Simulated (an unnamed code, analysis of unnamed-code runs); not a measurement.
# H_F (0) in a 64-atom cell of NaF (Fm-3m)

Wanted: the geometry of H_F at charge 0 in NaF (Fm-3m), and the states that it brings. We take a cell of 64 host atoms with 1 F taken out and 1 H put in.

Calculated with the unnamed code; plane-wave PAW DFT, PBEsol; relaxation and single points of a defect supercell.

This is a report of a sequence of runs, with most program output left out.

### Step 1. Starting point

The cell holds 64 atoms: 32 Na, 31 F and 1 H. Cell: a = 9.260 Å, b = 9.260 Å, c = 9.260 Å, α = 90.0°, β = 90.0°, γ = 90.0°. It derives from NaF (space group Fm-3m). Nearest the centre at fractional (0.250, 0.500, 0.500): H31 at 0.00 Å, Na12 at 2.31 Å, Na19 at 2.31 Å, Na25 at 2.31 Å, Na57 at 2.31 Å, Na28 at 2.32 Å, Na27 at 2.32 Å, F14 at 3.27 Å.

As a file:

```xyz
64
Lattice="9.2600 0.0000 0.0000 0.0000 9.2600 0.0000 0.0000 0.0000 9.2600" Properties=species:S:1:pos:R:3 pbc="T T T"
Na    0.0000    0.0000    0.0000
Na    0.0000    2.3150    2.3150
Na    2.3150    0.0000    2.3150
Na    2.3150    2.3150    0.0000
F     0.0000    0.0000    2.3150
F     0.0000    2.3150    0.0000
F     2.3150    0.0000    0.0000
F     2.3150    2.3150    2.3150
Na    0.0000    0.0000    4.6300
Na    0.0000    2.3150    6.9450
Na    2.3150    0.0000    6.9450
Na    2.3150    2.3150    4.6300
F     0.0000    0.0000    6.9450
F     0.0000    2.3150    4.6300
F     2.3150    0.0000    4.6300
F     2.3150    2.3150    6.9450
Na    0.0000    4.6300    0.0000
Na    0.0000    6.9450    2.3150
Na    2.3150    4.6300    2.3150
Na    2.3150    6.9450    0.0000
F     0.0000    4.6300    2.3150
F     0.0000    6.9450    0.0000
F     2.3150    4.6300    0.0000
F     2.3150    6.9450    2.3150
Na    0.0000    4.6300    4.6300
Na    0.0000    6.9450    6.9450
Na    2.3150    4.6300    6.9450
Na    2.3150    6.9450    4.6300
F     0.0000    4.6300    6.9450
F     0.0000    6.9450    4.6300
H     2.3150    4.6300    4.6300
F     2.3150    6.9450    6.9450
Na    4.6300    0.0000    0.0000
Na    4.6300    2.3150    2.3150
Na    6.9450    0.0000    2.3150
Na    6.9450    2.3150    0.0000
F     4.6300    0.0000    2.3150
F     4.6300    2.3150    0.0000
F     6.9450    0.0000    0.0000
F     6.9450    2.3150    2.3150
Na    4.6300    0.0000    4.6300
Na    4.6300    2.3150    6.9450
Na    6.9450    0.0000    6.9450
Na    6.9450    2.3150    4.6300
F     4.6300    0.0000    6.9450
F     4.6300    2.3150    4.6300
F     6.9450    0.0000    4.6300
F     6.9450    2.3150    6.9450
Na    4.6300    4.6300    0.0000
Na    4.6300    6.9450    2.3150
Na    6.9450    4.6300    2.3150
Na    6.9450    6.9450    0.0000
F     4.6300    4.6300    2.3150
F     4.6300    6.9450    0.0000
F     6.9450    4.6300    0.0000
F     6.9450    6.9450    2.3150
Na    4.6300    4.6300    4.6300
Na    4.6300    6.9450    6.9450
Na    6.9450    4.6300    6.9450
Na    6.9450    6.9450    4.6300
F     4.6300    4.6300    6.9450
F     4.6300    6.9450    4.6300
F     6.9450    4.6300    4.6300
F     6.9450    6.9450    6.9450
```

The host's dielectric constants go in as inputs: 1.89 for the electrons alone, 5.31 with the ions, computed on the host (DFPT, PBEsol).

The cell's shortest repeat is 9.3 Å.

### Step 2. Geometry, PBEsol

Random displacements of about 0.05 Å break the site symmetry at the start, so that the relaxation can reach a distorted minimum if there is one. Forces are taken at the zone centre alone.

q0.relax_smeared/input.yaml reads:

```yaml
crystal:
  lattice:
    - [4.63, 0.0, 0.0]
    - [0.0, 4.63, 0.0]
    - [0.0, 0.0, 4.63]
  atoms:
    - { symbol: Na, position: [0.0, 0.0, 0.0] }
    - { symbol: Na, position: [0.0, 0.5, 0.5] }
    - { symbol: Na, position: [0.5, 0.0, 0.5] }
    - { symbol: Na, position: [0.5, 0.5, 0.0] }
    - { symbol: F, position: [0.0, 0.0, 0.5] }
    - { symbol: F, position: [0.0, 0.5, 0.0] }
    - { symbol: F, position: [0.5, 0.0, 0.0] }
    - { symbol: F, position: [0.5, 0.5, 0.5] }
  supercell: [2, 2, 2]
  defects: [{ substitution: { at: 30, symbol: H } }]
basis:
  ecutwfc: 420
  xc_grid: 2
hamiltonian:
  xc: pbesol
kpoints:
  mp_grid: { grid: [1, 1, 1] }
scf:
  occupations: { method: fermi_dirac, width: 0.01 }
  max_iter: 80
output:
  forces: true
  charged_corrections: { epsilon: 1.89, static_epsilon: 5.31 }
relax:
  f_tol: 0.01
  max_steps: 80
  random_displacement: { amplitude: 0.05, seed: 7073 }
checkpoint:
  write: "../q0.relax_smeared.run"
  compress: false
  write_wavefunctions: true
  write_every: 100000
```

Command:

```
> dft run input.yaml --threads 8 --pin off --max-ram 14131MiB --backend cpu --events-out ev --progress --plain --runs-dir out
```

It took 9.1 s on 8 threads of Arm Neoverse V2, shared host; peak memory 1.1 GiB.

Step by step:

```tsv
step	energy less that of the first step (eV)	largest force component (eV/Å)
1	0.0000	0.2925
2	-0.1811	0.2080
3	-0.3098	0.0076
4	-0.3098	0.0076
```

The atoms that moved most (Å, from the sites as typed, ahead of the random displacement, the mean shift of all atoms taken out):

```tsv
atom	dx	dy	dz	length
Na28	0.000	0.023	0.000	0.023
Na57	0.022	0.002	0.000	0.022
Na27	0.000	0.000	0.022	0.022
Na19	0.000	-0.001	-0.022	0.022
Na12	0.000	-0.021	0.000	0.021
Na25	-0.021	0.001	0.000	0.021
F61	0.005	0.001	0.005	0.007
F24	0.000	0.004	-0.004	0.006
```

The largest force component ends at 0.0076 eV/Å, within the tolerance of 0.01 eV/Å. The energy fell by 0.31 eV, counted from the randomly displaced start.

Neighbours of H31 at the end:

```tsv
atom	distance (Å)
Na28	2.334
Na57	2.336
Na27	2.336
Na25	2.337
Na19	2.338
Na12	2.340
F62	3.276
F32	3.276
F30	3.278
F24	3.278
F61	3.279
F53	3.280
F29	3.280
F21	3.280
F46	3.281
F16	3.281
```

### Step 3. Single point

This run also reports how far each state near the gap is spread.

q0.point/input.yaml reads:

```yaml
crystal:
  checkpoint: "../q0.relax_smeared.run"
  host: checkpoint
basis:
  ecutwfc: 420
  xc_grid: 2
hamiltonian:
  xc: pbesol
kpoints:
  mp_grid: { grid: [1, 1, 1] }
scf:
  occupations: { method: fermi_dirac, width: 0.01 }
  max_iter: 80
output:
  forces: true
  eigenvalues: true
  charged_corrections:
    epsilon: 1.89
    static_epsilon: 5.31
    defect_position: [0.25, 0.5, 0.5]
  eigenstates: { localisation: true }
  populations: true
  band_densities: [{ bands: [v1, v1] }, { bands: [c1, c1] }]
  write_density: true
  write_potential: true
  volumetric_format: npy
checkpoint:
  read: "../q0.relax_smeared.run"
  write: "../q0.point.run"
  compress: false
  write_wavefunctions: false
  write_every: 100000
```

Wall time 2.2 s (8 threads); peak memory 1 GiB.

States next to the filling edge at the first k-point, on the run's own zero (eigenstates.tsv). The participation number counts the atoms that a state is spread over, of 64; bands count from 0.

```tsv
spin	band	energy (eV)	occupation	participation	largest share on	share
both	247	0.663	2.00	21.2	F61	0.06
both	248	0.663	2.00	20.8	F54	0.06
both	249	0.859	2.00	31.5	F55	0.04
both	250	0.859	2.00	31.4	F47	0.04
both	251	0.859	2.00	31.5	F7	0.04
both	252	2.855	2.00	1.9	H31	0.73
both	253	7.266	0.00	61.6	H31	0.02
both	254	9.221	0.00	34.1	H31	0.07
both	255	9.222	0.00	35.3	H31	0.07
both	256	9.222	0.00	34.6	H31	0.07
both	257	9.510	0.00	41.1	Na49	0.05
```

Under PBEsol at the zone centre alone, the highest filled state is spread over 2 of 64 atoms, and the lowest empty one, 4.41 eV above it, is spread over 62 of 64 atoms.

Valence electrons by atom (Löwdin), nearest atoms first, with the excess over far atoms of the same element, which can also hold differences between inequivalent host sites (the log counts sites from 0):

```tsv
atom	distance from the centre (Å)	electrons	excess
H31	0.00	1.542	-
Na57	2.33	8.245	0.032
Na27	2.33	8.245	0.032
Na12	2.34	8.245	0.032
Na28	2.34	8.245	0.032
Na25	2.34	8.245	0.032
Na19	2.34	8.245	0.032
F61	3.28	7.740	0.002
```

Smooth density of the highest filled band in the ac plane at fractional y = 0.500, through the centre, with atoms of Na and F and H within 0.45 Å of it.

Values in units of 1e-1 Å⁻³, 13 rows by 16 columns, each cell a mean:
```
0.0 0.0 0.0 0.0 0.0 0.0 0.0 0.0 0.0 0.0 0.0 0.0 0.0 0.0 0.0 0.0
0.0 0.0 0.0 0.0 0.0 0.0 0.0 0.0 0.0 0.0 0.0 0.0 0.0 0.0 0.0 0.0
0.1 0.0 0.0 0.0 0.0 0.0 0.0 0.0 0.1 0.0 0.0 0.0 0.0 0.0 0.0 0.1
0.3 0.0 0.0 0.1 0.1 0.0 0.0 0.2 0.1 0.0 0.0 0.0 0.0 0.0 0.0 0.0
0.0 0.0 0.2 0.4 0.4 0.2 0.1 0.0 0.0 0.0 0.0 0.0 0.0 0.0 0.0 0.0
0.0 0.1 0.7 2.4 3.1 1.1 0.3 0.0 0.0 0.0 0.0 0.0 0.0 0.0 0.0 0.0
0.1 0.2 1.1 5.7 8.2 2.0 0.4 0.1 0.1 0.0 0.0 0.0 0.0 0.0 0.0 0.0
0.0 0.1 0.5 1.5 1.8 0.8 0.2 0.0 0.0 0.0 0.0 0.0 0.0 0.0 0.0 0.0
0.0 0.0 0.1 0.2 0.2 0.1 0.0 0.0 0.0 0.0 0.0 0.0 0.0 0.0 0.0 0.0
0.3 0.0 0.0 0.1 0.1 0.0 0.0 0.2 0.2 0.0 0.0 0.0 0.0 0.0 0.0 0.1
0.0 0.0 0.0 0.0 0.0 0.0 0.0 0.0 0.1 0.0 0.0 0.0 0.0 0.0 0.0 0.1
0.0 0.0 0.0 0.0 0.0 0.0 0.0 0.0 0.0 0.0 0.0 0.0 0.0 0.0 0.0 0.0
0.0 0.0 0.0 0.0 0.0 0.0 0.0 0.0 0.0 0.0 0.0 0.0 0.0 0.0 0.0 0.0
```
Columns run along a (9.3 Å), rows up along c (9.3 Å). Atoms in or near the plane, at fractional coordinates: Na at (0.00, 0.00), Na at (0.25, 0.25), F at (0.00, 0.25), F at (0.25, 0.00), Na at (0.00, 0.50), Na at (0.25, 0.75), F at (0.00, 0.75), H at (0.25, 0.50), Na at (0.50, 0.00), Na at (0.75, 0.25), F at (0.50, 0.25), F at (0.75, 0.00), Na at (0.50, 0.50), Na at (0.75, 0.75) and more.

Smooth density of the lowest empty band in the ac plane at fractional y = 0.500, through the centre, with atoms of Na and F and H within 0.45 Å of it.

Ten steps, logarithmic in the rise over the least value, from '_' (0.000 Å⁻³) to '@' (0.051 Å⁻³), each cell a mean:
```
==::----..==****::::--::====------..==##**..::--::--
::--====::........--==--::::--====--......::--==--::
----====----::::--====----::--======--::----====----
..::--==----::::--==--::......--====------====--::..
++::::----::==--::----..==**==..----::--::----::..++
##--..::::::++==..::::..++%%**..::::--++++::::..==%%
==....::..........::..__::++==..----::====::--::::++
____......________......__....::------::::--==--::..
::....______....____....::::----====------======--::
::..____..--====--____....::----==--::....----==--::
..____..==**####++::____..::::----::::====..::--::::
--____::++%%@@@@**--____..====..::..++####::..::::++
::____..==##@@%%**--____..==--::::..==****..::::::==
....____--++****==..____....::----::..::..::------::
::....____::--::..____..::::----==----::----====----
........____________........::--====------====----::
..__......________....____::::..----::--::----::..::
**::..::::..--::..::::__==##**__::::--++==::--..--##
##--..--::::++==::--::..++%%**..::::::====::--::--##
::..::----::::::------::..--..::------::::------..::
::----====--::::--====--::::::--====------======--::
::--====--::....::--==----::--====--::....--====----
--::----::::==--..------::--::----::::====..------::
++--::--..++####::::--::==++--::--..++%%##::::--::==
```
Columns run along a (9.3 Å), rows up along c (9.3 Å). Atoms in or near the plane, at fractional coordinates: Na at (0.00, 0.00), Na at (0.25, 0.25), F at (0.00, 0.25), F at (0.25, 0.00), Na at (0.00, 0.50), Na at (0.25, 0.75), F at (0.00, 0.75), H at (0.25, 0.50), Na at (0.50, 0.00), Na at (0.75, 0.25), F at (0.50, 0.25), F at (0.75, 0.00), Na at (0.50, 0.50), Na at (0.75, 0.75) and more.

Valence density in the ac plane at fractional y = 0.500, through the centre, with atoms of Na and F and H within 0.45 Å of it. It is the smooth field of the valence electrons, not physical close to the nuclei.

Ten even steps from '0' (0 e/Å³) to '9' (17 e/Å³), each cell a mean:
```
62000143000046200014300004
00000000000000000000000000
00000000000000000000000000
00000000000000000000000000
20000132000012100013200001
62000397100146200039710014
41000264000034100026400003
00000000000000000000000000
00000000000000000000000000
00000000000000000000000000
30000000000023100002100002
93000000000069400026410017
62000000000046200014300005
00000000000000000000000000
00000000000000000000000000
00000000000000000000000000
20000021000012100013200001
62000396100146200039710014
41000275000034200026500003
00000010000000000000000000
00000000000000000000000000
00000000000000000000000000
30000021000012100002100001
93000264100179400026510017
```
Columns run along a (9.3 Å), rows up along c (9.3 Å). Atoms in or near the plane, at fractional coordinates: Na at (0.00, 0.00), Na at (0.25, 0.25), F at (0.00, 0.25), F at (0.25, 0.00), Na at (0.00, 0.50), Na at (0.25, 0.75), F at (0.00, 0.75), H at (0.25, 0.50), Na at (0.50, 0.00), Na at (0.75, 0.25), F at (0.50, 0.25), F at (0.75, 0.00), Na at (0.50, 0.50), Na at (0.75, 0.75) and more.

### Step 4. One more run at this charge

A result that moves with a numerical setting isn't converged in it, so settings are changed against the first run's last step.

q0.try0/input.yaml reads:

```yaml
crystal:
  lattice:
    - [9.26, 0.0, 0.0]
    - [0.0, 9.26, 0.0]
    - [0.0, 0.0, 9.26]
  atoms:
    - { symbol: Na, position: [-0.00041204, -0.00021538, -0.0002807] }
    - { symbol: Na, position: [-0.00033381, 0.24985696, 0.24974919] }
[... 9 atom lines left out ...]
    - { symbol: Na, position: [0.2496664, 0.24764067, 0.49965136] }
[... 3 atom lines left out ...]
    - { symbol: F, position: [0.2495533, 0.24960382, 0.75015084] }
[... 2 atom lines left out ...]
    - { symbol: Na, position: [0.24965394, 0.49985725, 0.24730417] }
[... 5 atom lines left out ...]
    - { symbol: Na, position: [-0.00259401, 0.49998572, 0.49970751] }
[... 1 atom line left out ...]
    - { symbol: Na, position: [0.24964619, 0.49993555, 0.75209753] }
    - { symbol: Na, position: [0.24966623, 0.75243988, 0.49964665] }
[... 2 atom lines left out ...]
    - { symbol: H, position: [0.24982639, 0.50038267, 0.49981245] }
    - { symbol: F, position: [0.24964135, 0.75038226, 0.75011485] }
[... 13 atom lines left out ...]
    - { symbol: F, position: [0.50012363, 0.24964224, 0.49986124] }
[... 10 atom lines left out ...]
    - { symbol: Na, position: [0.50206611, 0.50013782, 0.4997012] }
[... 3 atom lines left out ...]
    - { symbol: F, position: [0.50020003, 0.50002251, 0.75027641] }
    - { symbol: F, position: [0.50017989, 0.75031178, 0.49966694] }
[... 1 atom line left out ...]
    - { symbol: F, position: [0.74971321, 0.7498756, 0.7495103] }
  host:
    repeats: [2, 2, 2]
    atoms:
      - { symbol: Na, position: [0.0, 0.0, 0.0] }
      - { symbol: Na, position: [0.0, 0.5, 0.5] }
      # ... 6 more atoms of the perfect host
basis:
  ecutwfc: "450 eV"
  xc_grid: 1
hamiltonian:
  xc: pbesol
kpoints:
  mp_grid: { grid: [1, 1, 1] }
scf:
  occupations: { method: fermi_dirac, width: 0.01 }
  initial_density: { chi_scale: 0.1 }
  max_iter: 80
output:
  forces: true
  eigenvalues: true
  charged_corrections:
    epsilon: 1.89
    static_epsilon: 5.31
    defect_position: [0.25, 0.5, 0.5]
```

Wall time 4.1 s (8 threads); peak memory 1.1 GiB; 29 s of CPU time.

The change under test: basis.xc_grid = 1 (was 2), basis.ecutwfc = "450 eV" (was 420) and scf.initial_density.chi_scale = 0.1. Keys that steer the run, such as step limits, occupations and the start, can differ too, as the input shows.

The energy moves by -0.144 eV against the sound run on this structure.

From the caveats of place-levels on the PBEsol run of this state at the zone centre alone, each cut to its opening words:

- charge 0: its only k-point is the zone centre, where a defect's energies can be off by tenths of an eV or more

### Step 5. Summary of results

| Property | Result |
| --- | --- |
| charge | 0 |
| total moment | none, the run has no spin polarisation |
| energy gained in the first finished relaxation of this state as set up | 0.31 eV, from the randomly displaced start |
| largest displacement from the ideal sites | 0.02 Å |
| neighbours of H31 | Na 2.33, Na 2.34, Na 2.34, Na 2.34, Na 2.34, Na 2.34 Å |
| move of H31 off its site | 0.00 Å |
| highest filled state at the first k-point | spread over 2 of 64 atoms |
| lowest empty state at the first k-point | 4.41 eV above it, spread over 62 of 64 atoms |

**Reading.** At charge 0 the cell relaxes by 0.31 eV from its start (a figure that depends in part on that start) in its first finished relaxation; after the last one (PBEsol) atoms stand up to 0.02 Å from the ideal sites; at the first k-point the highest filled state is spread over 2 of 64 atoms and the lowest empty one lies 4.41 eV above it. place-levels (PBEsol) holds charge 0 at 0 μB, and puts (0/−1) at 6.26 eV (with band filling) above the valence top, with a gap of 6.19 eV. The energy fell by 0.310 eV from the randomly displaced start; against the sites as typed, Na28 ends farthest off, by 0.02 Å, once the mean shift is taken out. Keep in mind: sampling at the zone centre alone can move energies of charged and open-shell states by tenths of an eV or more in cells of this size; PBEsol makes the gap too small and tends to spread out bound carriers.

[Logs are printed without paths, hosts, clocks, repeated set-up lines and the standing remarks that a program may print on its own settings, such as how far it seeks lower states.]

[Hosts, paths, dates, database ids (printed as entryN), source tags and the programs' standing remarks are cut or masked in the printed files.]

[A defect's name tells the site on which it was built; relaxed atoms can leave that site.]

[For some hosts the program warned that the k-mesh of the response run may be too coarse for force constants and the static dielectric constant; such warnings are not shown here.]
